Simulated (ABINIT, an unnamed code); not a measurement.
# AlN (P6_3mc): elastic constants by linear response, part 2 of 4

How stiff is AlN (P6_3mc), and how do its ions respond?

ABINIT 10.8.3; DFT LDA, scalar-relativistic, plane waves, PseudoDojo norm-conserving pseudopotentials.

So far. Step 5 (Linear response at Γ): The acoustic modes at Γ come out as far as 0.3 cm⁻¹ from zero, where they should vanish, a small numerical error; the Born charges miss their sum rule by 0.0014 e, which is good. The relaxed cell has a = 3.082, c = 4.934 Å (conventional setting).

The database entry behind the starting cell differs from later determinations by our own check (inner coordinate u about 0.002 short), so it need not match the best structure at ambient conditions.

### 6. Zone-centre analysis

anaddb reads the merged derivatives, imposes the acoustic sum rule and charge neutrality, and adds the LO-TO term along chosen directions. Relaxed-ion constants follow from the clamped ones, the internal strain and the force constants.

anaddb.abi

```
ddb_filepath "gamma_DDB"
output_file "anaddb.abo"
outdata_prefix "anaddb"
asr 1
chneut 1
enunit 2
eivec 1
nph1l 1
qph1l 0.0 0.0 0.0 1.0
dieflag 3
nph2l 3
qph2l 
    1.0 0.0 0.0 0.0
    0.0 0.0 1.0 0.0
    1.0 1.0 1.0 0.0
elaflag 3
instrflag 1
piezoflag 3
```

mrgddb.in

```
gamma_DDB
merged
2
dfpt_gammao_DS2_DDB
gso_DDB
```

On the command line:

```
mrgddb < mrgddb.in > mrgddb.log
OMP_NUM_THREADS=1 anaddb anaddb.abi > anaddb.log
```

anaddb.abo, the main output file:

```text
[banners, grids, parts of the stress and lines that vanish by symmetry left out]
-outvars_anaddb: echo values of input variables ----------------------

 Flags :
[...]
Dielectric Tensor and Effective Charges
[...]
Effective charge tensors after
[...]
Phonon wavevector (reduced coordinates) :  0.00000  0.00000  0.00000
 Phonon energies in Hartree :
[...]
Phonon energies in meV     :
-  0.000000E+00  0.000000E+00  0.000000E+00  2.994553E+01  2.994553E+01
-  6.877965E+01  7.751195E+01  8.338418E+01  8.338418E+01  8.472535E+01
-  8.472535E+01  9.122121E+01
 Phonon frequencies in cm-1    :
-  0.000000E+00  0.000000E+00  0.000000E+00  2.415270E+02  2.415270E+02
-  5.547453E+02  6.251760E+02  6.725388E+02  6.725388E+02  6.833560E+02
-  6.833560E+02  7.357487E+02
 Phonon frequencies in Thz     :
-  0.000000E+00  0.000000E+00  0.000000E+00  7.240797E+00  7.240797E+00
-  1.663085E+01  1.874231E+01  2.016221E+01  2.016221E+01  2.048650E+01
-  2.048650E+01  2.205719E+01
 Phonon energies in Kelvin  :
-  0.000000E+00  0.000000E+00  0.000000E+00  3.475034E+02  3.475034E+02
-  7.981547E+02  8.994888E+02  9.676333E+02  9.676333E+02  9.831969E+02
-  9.831969E+02  1.058578E+03
[...]
-  1  0.00000000E+00  0.00000000E+00  2.58687300E-03
-     0.00000000E+00  0.00000000E+00  0.00000000E+00
-  2  0.00000000E+00  0.00000000E+00  2.58687300E-03
-     0.00000000E+00  0.00000000E+00  0.00000000E+00
-  3  0.00000000E+00  0.00000000E+00  2.58687302E-03
-     0.00000000E+00  0.00000000E+00  0.00000000E+00
-  4  0.00000000E+00  0.00000000E+00  2.58687302E-03
-     0.00000000E+00  0.00000000E+00  0.00000000E+00
[...]
-  1  5.33675441E-07 -2.58687293E-03  0.00000000E+00
-     0.00000000E+00  0.00000000E+00  0.00000000E+00
-  2  5.33675441E-07 -2.58687293E-03  0.00000000E+00
-     0.00000000E+00  0.00000000E+00  0.00000000E+00
-  3  5.33675458E-07 -2.58687301E-03  0.00000000E+00
-     0.00000000E+00  0.00000000E+00  0.00000000E+00
-  4  5.33675458E-07 -2.58687301E-03  0.00000000E+00
-     0.00000000E+00  0.00000000E+00  0.00000000E+00
[...]
-  1  2.58687293E-03  5.33676105E-07  0.00000000E+00
-     0.00000000E+00  0.00000000E+00  0.00000000E+00
-  2  2.58687293E-03  5.33676105E-07  0.00000000E+00
-     0.00000000E+00  0.00000000E+00  0.00000000E+00
-  3  2.58687301E-03  5.33676122E-07  0.00000000E+00
-     0.00000000E+00  0.00000000E+00  0.00000000E+00
-  4  2.58687301E-03  5.33676122E-07  0.00000000E+00
-     0.00000000E+00  0.00000000E+00  0.00000000E+00
[...]
-  1  0.00000000E+00 -2.68417457E-03  0.00000000E+00
-     0.00000000E+00  0.00000000E+00  0.00000000E+00
-  2  0.00000000E+00  2.68417457E-03  0.00000000E+00
-     0.00000000E+00  0.00000000E+00  0.00000000E+00
[...]
-     1         -0.000000     0.000000    -0.000000     0.000000
-     2         -0.000000     0.000000     0.000000     0.000000
-     3         -0.000000    -0.000000     0.000000     0.000000
-     4         -0.000000    -0.000000     0.000000     0.000000
-     5         -0.000000    -0.000000     0.000000     0.000000
[...]
-     8         -0.000000    -0.000000     0.000000     0.000000
[...]
-   1     Real    0.0000E+00  0.0000E+00  0.0000E+00  0.0000E+00  0.0000E+00  0.0000E+00  0.0000E+00
[...]
-   2     Real    0.0000E+00  0.0000E+00  0.0000E+00  0.0000E+00  0.0000E+00  0.0000E+00  0.0000E+00
[...]
-   3     Real    0.0000E+00  0.0000E+00  0.0000E+00  0.0000E+00  0.0000E+00  0.0000E+00  0.0000E+00
[...]
-   4     Real    0.0000E+00  0.0000E+00  0.0000E+00  0.0000E+00  0.0000E+00  0.0000E+00  0.0000E+00
[...]
-   5     Real    0.0000E+00  0.0000E+00  0.0000E+00  0.0000E+00  0.0000E+00  0.0000E+00  0.0000E+00
[...]
-   8     Real    0.0000E+00  0.0000E+00  0.0000E+00  0.0000E+00  0.0000E+00  0.0000E+00  0.0000E+00
[...]
-   9     Real    0.0000E+00  0.0000E+00  0.0000E+00  0.0000E+00  0.0000E+00  0.0000E+00  0.0000E+00
[...]
-  10     Real    3.2306E-14  7.4883E-04  0.0000E+00  4.9185E-09  0.0000E+00  0.0000E+00  7.4883E-04
[...]
-  11     Real    7.4883E-04  3.2306E-14  0.0000E+00 -4.9185E-09  0.0000E+00  0.0000E+00  7.4883E-04
[...]
Phonon at Gamma, with non-analyticity in the
[...]
Phonon energies in Hartree :
[...]
Phonon energies in meV     :
[...]
-  9.122121E+01  1.141361E+02
 Phonon frequencies in cm-1    :
[...]
-  7.357487E+02  9.205699E+02
 Phonon frequencies in Thz     :
[...]
-  2.205719E+01  2.759799E+01
 Phonon energies in Kelvin  :
[...]
-  1.058578E+03  1.324495E+03
[...]
Phonon at Gamma, with non-analyticity in the
[...]
Phonon energies in Hartree :
[...]
Phonon energies in meV     :
[...]
-  9.122121E+01  1.110104E+02
 Phonon frequencies in cm-1    :
[...]
-  7.357487E+02  8.953594E+02
 Phonon frequencies in Thz     :
[...]
-  2.205719E+01  2.684220E+01
 Phonon energies in Kelvin  :
[...]
-  1.058578E+03  1.288222E+03
[...]
-  4  2.31435807E-07 -2.58687304E-03 -2.67744701E-07
-     0.00000000E+00  0.00000000E+00  0.00000000E+00
[...]
-  1  2.58687297E-03  2.31427413E-07  0.00000000E+00
-     0.00000000E+00  0.00000000E+00  0.00000000E+00
-  2  2.58687297E-03  2.31427413E-07  0.00000000E+00
-     0.00000000E+00  0.00000000E+00  0.00000000E+00
-  3  2.58687305E-03  2.31427420E-07  0.00000000E+00
-     0.00000000E+00  0.00000000E+00  0.00000000E+00
-  4  2.58687305E-03  2.31427420E-07  0.00000000E+00
-     0.00000000E+00  0.00000000E+00  0.00000000E+00
[...]
-  1  0.00000000E+00 -2.68417457E-03  0.00000000E+00
-     0.00000000E+00  0.00000000E+00  0.00000000E+00
[...]
Phonon at Gamma, with non-analyticity in the
[...]
Phonon energies in Hartree :
[...]
Phonon energies in meV     :
-  0.000000E+00  0.000000E+00  0.000000E+00  2.994553E+01  2.994553E+01
-  6.877965E+01  7.988695E+01  8.338418E+01  8.338418E+01  8.472535E+01
-  9.122121E+01  1.131982E+02
 Phonon frequencies in cm-1    :
-  0.000000E+00  0.000000E+00  0.000000E+00  2.415270E+02  2.415270E+02
-  5.547453E+02  6.443317E+02  6.725388E+02  6.725388E+02  6.833560E+02
-  7.357487E+02  9.130051E+02
 Phonon frequencies in Thz     :
-  0.000000E+00  0.000000E+00  0.000000E+00  7.240797E+00  7.240797E+00
-  1.663085E+01  1.931658E+01  2.016221E+01  2.016221E+01  2.048650E+01
-  2.205719E+01  2.737120E+01
 Phonon energies in Kelvin  :
-  0.000000E+00  0.000000E+00  0.000000E+00  3.475034E+02  3.475034E+02
-  7.981547E+02  9.270496E+02  9.676333E+02  9.676333E+02  9.831969E+02
-  1.058578E+03  1.313611E+03
[...]
-  3  3.72542292E-03  0.00000000E+00  0.00000000E+00
-     0.00000000E+00  0.00000000E+00  0.00000000E+00
-  4 -3.72542292E-03  0.00000000E+00  0.00000000E+00
-     0.00000000E+00  0.00000000E+00  0.00000000E+00
[...]
Direction                     Dielectric constant
[...]
Elastic Tensor (clamped ion) (unit:10^2GP):
[...]
Elastic Tensor (relaxed ion) (unit:10^2GP):
[...]
Calculation of the tensor related to piezoelectric effetc
[...]
Proper piezoelectric constants (clamped ion) (unit:c/m^2)
[...]
Proper piezoelectric constants (relaxed ion) (unit:c/m^2)
[...]
-0.38114851      0.00000000      0.00000004
     -0.00000000     -0.00000000     -0.00000000
-
```

This step gave:

```
mean static dielectric constant      : 8.384
highest mode moved by the LO-TO term : 920.6 cm⁻¹
```

No LO-TO term; unit eigenvectors of the mass-weighted matrix, from anaddb's displacements. The modes at Γ (shares of kinetic energy by element, %):

```
mode  frequency (cm⁻¹)  Al %  N %
   1               0.0    66   34
   2               0.0    66   34
   3               0.0    66   34
   4             241.5    71   29
   5             241.5    71   29
   6             554.7   100    0
   7             625.2    34   66
   8             672.5    29   71
   9             672.5    29   71
  10             683.4    34   66
  11             683.4    34   66
  12             735.7     0  100
```

Displacements in mode 4 (241.5 cm⁻¹), the largest set to 1:
```
Al1  0.00 -1.00  0.00
Al2  0.00  1.00  0.00
N3   0.00  0.89  0.00
N4   0.00 -0.89  0.00
```

Displacements in mode 12 (735.7 cm⁻¹), the largest set to 1:
```
Al1  0.00  0.00  0.00
Al2  0.00  0.00  0.00
N3   0.00  0.00  1.00
N4   0.00  0.00 -1.00
```

Static dielectric tensor (ions relaxed, fixed cell):

```
7.89 0.00 0.00
0.00 7.89 0.00
0.00 0.00 9.37
```

C, clamped ions (GPa):

```
478.1 104.4  64.4   0.0   0.0   0.0
104.4 478.1  64.4   0.0   0.0   0.0
 64.4  64.4 474.7   0.0   0.0   0.0
  0.0   0.0   0.0 133.7   0.0   0.0
  0.0   0.0   0.0   0.0 133.7   0.0
  0.0   0.0   0.0   0.0   0.0 186.8
```

C, relaxed ions (GPa):

```
399.8 141.7 109.8   0.0   0.0   0.0
141.7 399.8 109.8   0.0   0.0   0.0
109.8 109.8 374.4   0.0   0.0   0.0
  0.0   0.0   0.0 118.0   0.0   0.0
  0.0   0.0   0.0   0.0 118.0   0.0
  0.0   0.0   0.0   0.0   0.0 129.0
```

Piezoelectric e, clamped ions (C/m²). Tensor:

```
field along      xx      yy       zz     yz     xz  xy
          x       0       0        0      0  0.322   0
          y       0       0        0  0.322      0   0
          z  0.2419  0.2419  -0.3592      0      0   0
```

Piezoelectric e, relaxed ions (C/m²). Tensor:

```
field along       xx       yy     zz       yz       xz  xy
          x        0        0      0        0  -0.3811   0
          y        0        0      0  -0.3811        0   0
          z  -0.6931  -0.6931  1.706        0        0   0
```

The rule moves no optical mode by more than 0.1 cm⁻¹.

### 7. Sum rules set otherwise (asr 0)

Without the rule the raw error of the acoustic modes shows.

anaddb.abi: that of step 6 with these lines changed.

```diff
@@ -3,4 +3,4 @@
 outdata_prefix "anaddb"
-asr 1
-chneut 1
+asr 0
+chneut 0
 enunit 2
```

mrgddb.in is that of step 6.

anaddb.abo, the main output file:

```text
[banners, grids, parts of the stress and lines that vanish by symmetry left out]
-outvars_anaddb: echo values of input variables ----------------------

 Flags :
[...]
Dielectric Tensor and Effective Charges
[...]
Effective charge tensors after
[...]
Phonon wavevector (reduced coordinates) :  0.00000  0.00000  0.00000
 Phonon energies in Hartree :
[...]
Phonon energies in meV     :
- -3.900625E-02 -2.413687E-02 -2.413670E-02  2.994552E+01  2.994552E+01
-  6.877965E+01  7.751193E+01  8.338418E+01  8.338418E+01  8.472534E+01
-  8.472534E+01  9.122119E+01
 Phonon frequencies in cm-1    :
- -3.146066E-01 -1.946770E-01 -1.946756E-01  2.415269E+02  2.415269E+02
-  5.547453E+02  6.251759E+02  6.725387E+02  6.725387E+02  6.833560E+02
-  6.833560E+02  7.357485E+02
 Phonon frequencies in Thz     :
- -9.431669E-03 -5.836269E-03 -5.836228E-03  7.240795E+00  7.240795E+00
-  1.663085E+01  1.874230E+01  2.016220E+01  2.016220E+01  2.048650E+01
-  2.048650E+01  2.205718E+01
 Phonon energies in Kelvin  :
- -4.526487E-01 -2.800967E-01 -2.800948E-01  3.475033E+02  3.475033E+02
-  7.981547E+02  8.994886E+02  9.676332E+02  9.676332E+02  9.831968E+02
-  9.831968E+02  1.058578E+03
[...]
-  1  0.00000000E+00  0.00000000E+00  2.58687234E-03
-     0.00000000E+00  0.00000000E+00  0.00000000E+00
-  2  0.00000000E+00  0.00000000E+00  2.58687234E-03
-     0.00000000E+00  0.00000000E+00  0.00000000E+00
-  3  0.00000000E+00  0.00000000E+00  2.58687430E-03
-     0.00000000E+00  0.00000000E+00  0.00000000E+00
-  4  0.00000000E+00  0.00000000E+00  2.58687430E-03
-     0.00000000E+00  0.00000000E+00  0.00000000E+00
[...]
-  1  0.00000000E+00 -2.58687275E-03  0.00000000E+00
-     0.00000000E+00  0.00000000E+00  0.00000000E+00
-  2  0.00000000E+00 -2.58687275E-03  0.00000000E+00
-     0.00000000E+00  0.00000000E+00  0.00000000E+00
-  3  0.00000000E+00 -2.58687350E-03  0.00000000E+00
-     0.00000000E+00  0.00000000E+00  0.00000000E+00
-  4  0.00000000E+00 -2.58687350E-03  0.00000000E+00
-     0.00000000E+00  0.00000000E+00  0.00000000E+00
[...]
-  1  2.58687275E-03  0.00000000E+00  0.00000000E+00
-     0.00000000E+00  0.00000000E+00  0.00000000E+00
-  2  2.58687275E-03  0.00000000E+00  0.00000000E+00
-     0.00000000E+00  0.00000000E+00  0.00000000E+00
-  3  2.58687350E-03  0.00000000E+00  0.00000000E+00
-     0.00000000E+00  0.00000000E+00  0.00000000E+00
-  4  2.58687350E-03  0.00000000E+00  0.00000000E+00
-     0.00000000E+00  0.00000000E+00  0.00000000E+00
[...]
-  1  0.00000000E+00  2.68417433E-03  0.00000000E+00
-     0.00000000E+00  0.00000000E+00  0.00000000E+00
-  2  0.00000000E+00 -2.68417433E-03  0.00000000E+00
-     0.00000000E+00  0.00000000E+00  0.00000000E+00
[...]
-     1          0.000000    -0.000000    -0.000698     0.000698
-     2         -0.000000     0.000543    -0.000000     0.000543
-     3         -0.000543    -0.000000    -0.000000     0.000543
-     4          0.000000    -0.000000     0.000000     0.000000
-     5         -0.000000    -0.000000     0.000000     0.000000
[...]
-     8          0.000000     0.000000    -0.000000     0.000000
[...]
-   1     Real    0.0000E+00  0.0000E+00  1.3058E-11  0.0000E+00  0.0000E+00  0.0000E+00  1.3058E-11
[...]
-   2     Real    0.0000E+00  7.8802E-12  0.0000E+00  0.0000E+00  0.0000E+00  0.0000E+00  7.8802E-12
[...]
-   3     Real    7.8802E-12  0.0000E+00  0.0000E+00  0.0000E+00  0.0000E+00  0.0000E+00  7.8802E-12
[...]
-   4     Real    0.0000E+00  0.0000E+00  0.0000E+00  0.0000E+00  0.0000E+00  0.0000E+00  0.0000E+00
[...]
-   5     Real    0.0000E+00  0.0000E+00  0.0000E+00  0.0000E+00  0.0000E+00  0.0000E+00  0.0000E+00
[...]
-   8     Real    0.0000E+00  0.0000E+00  0.0000E+00  0.0000E+00  0.0000E+00  0.0000E+00  0.0000E+00
[...]
-   9     Real    0.0000E+00  0.0000E+00  0.0000E+00  0.0000E+00  0.0000E+00  0.0000E+00  0.0000E+00
[...]
-  10     Real    4.8972E-14  7.4889E-04  0.0000E+00 -6.0559E-09  0.0000E+00  0.0000E+00  7.4889E-04
[...]
-  11     Real    7.4889E-04  4.8972E-14  0.0000E+00  6.0559E-09  0.0000E+00  0.0000E+00  7.4889E-04
[...]
Phonon at Gamma, with non-analyticity in the
[...]
Phonon energies in Hartree :
[...]
Phonon energies in meV     :
[...]
-  9.122119E+01  1.141379E+02
 Phonon frequencies in cm-1    :
[...]
-  7.357485E+02  9.205840E+02
 Phonon frequencies in Thz     :
[...]
-  2.205718E+01  2.759841E+01
 Phonon energies in Kelvin  :
[...]
-  1.058578E+03  1.324515E+03
[...]
Phonon at Gamma, with non-analyticity in the
[...]
Phonon energies in Hartree :
[...]
Phonon energies in meV     :
[...]
-  9.122119E+01  1.110128E+02
 Phonon frequencies in cm-1    :
[...]
-  7.357485E+02  8.953782E+02
 Phonon frequencies in Thz     :
[...]
-  2.205718E+01  2.684276E+01
 Phonon energies in Kelvin  :
[...]
-  1.058578E+03  1.288250E+03
[...]
-  4  0.00000000E+00  2.58687350E-03  0.00000000E+00
-     0.00000000E+00  0.00000000E+00  0.00000000E+00
[...]
-  1  2.58687275E-03  0.00000000E+00  0.00000000E+00
-     0.00000000E+00  0.00000000E+00  0.00000000E+00
-  2  2.58687275E-03  0.00000000E+00  0.00000000E+00
-     0.00000000E+00  0.00000000E+00  0.00000000E+00
-  3  2.58687350E-03  0.00000000E+00  0.00000000E+00
-     0.00000000E+00  0.00000000E+00  0.00000000E+00
-  4  2.58687350E-03  0.00000000E+00  0.00000000E+00
-     0.00000000E+00  0.00000000E+00  0.00000000E+00
[...]
-  1  0.00000000E+00  2.68417433E-03  0.00000000E+00
-     0.00000000E+00  0.00000000E+00  0.00000000E+00
[...]
Phonon at Gamma, with non-analyticity in the
[...]
Phonon energies in Hartree :
[...]
Phonon energies in meV     :
- -3.878466E-02 -2.413678E-02 -2.368335E-02  2.994552E+01  2.994552E+01
-  6.877965E+01  7.988698E+01  8.338418E+01  8.338418E+01  8.472534E+01
-  9.122119E+01  1.132001E+02
 Phonon frequencies in cm-1    :
- -3.128194E-01 -1.946763E-01 -1.910191E-01  2.415269E+02  2.415269E+02
-  5.547453E+02  6.443320E+02  6.725387E+02  6.725387E+02  6.833560E+02
-  7.357485E+02  9.130205E+02
 Phonon frequencies in Thz     :
- -9.378090E-03 -5.836248E-03 -5.726610E-03  7.240795E+00  7.240795E+00
-  1.663085E+01  1.931659E+01  2.016220E+01  2.016220E+01  2.048650E+01
-  2.205718E+01  2.737167E+01
 Phonon energies in Kelvin  :
- -4.500773E-01 -2.800958E-01 -2.748339E-01  3.475033E+02  3.475033E+02
-  7.981547E+02  9.270499E+02  9.676332E+02  9.676332E+02  9.831968E+02
-  1.058578E+03  1.313633E+03
[...]
-  3  3.72542259E-03  0.00000000E+00  0.00000000E+00
-     0.00000000E+00  0.00000000E+00  0.00000000E+00
-  4 -3.72542259E-03  0.00000000E+00  0.00000000E+00
-     0.00000000E+00  0.00000000E+00  0.00000000E+00
[...]
Direction                     Dielectric constant
[...]
Elastic Tensor (clamped ion) (unit:10^2GP):
[...]
Elastic Tensor (relaxed ion) (unit:10^2GP):
[...]
Calculation of the tensor related to piezoelectric effetc
[...]
Proper piezoelectric constants (clamped ion) (unit:c/m^2)
[...]
Proper piezoelectric constants (relaxed ion) (unit:c/m^2)
[...]
-0.38114851      0.00000000      0.00000004
     -0.00000000     -0.00000000     -0.00000000
-
```

Zone-centre frequencies as printed; negative means imaginary. Modes:

```
mode  frequency (cm⁻¹)
   1             -0.31
   2             -0.19
   3             -0.19
   4             241.5
   5             241.5
   6             554.8
   7             625.2
   8             672.5
   9             672.5
  10             683.4
  11             683.4
  12             735.8
```

(Continued in part 3 of 4.)

[Host names and launcher messages were left out of these logs when they were recorded.]

[Logs are printed without paths, hosts, clocks, repeated set-up lines and the standing remarks that a program may print on its own settings, such as how far it seeks lower states.]

[Hosts, paths, dates, database ids (printed as entryN), source tags and the programs' standing remarks are cut or masked in the printed files.]
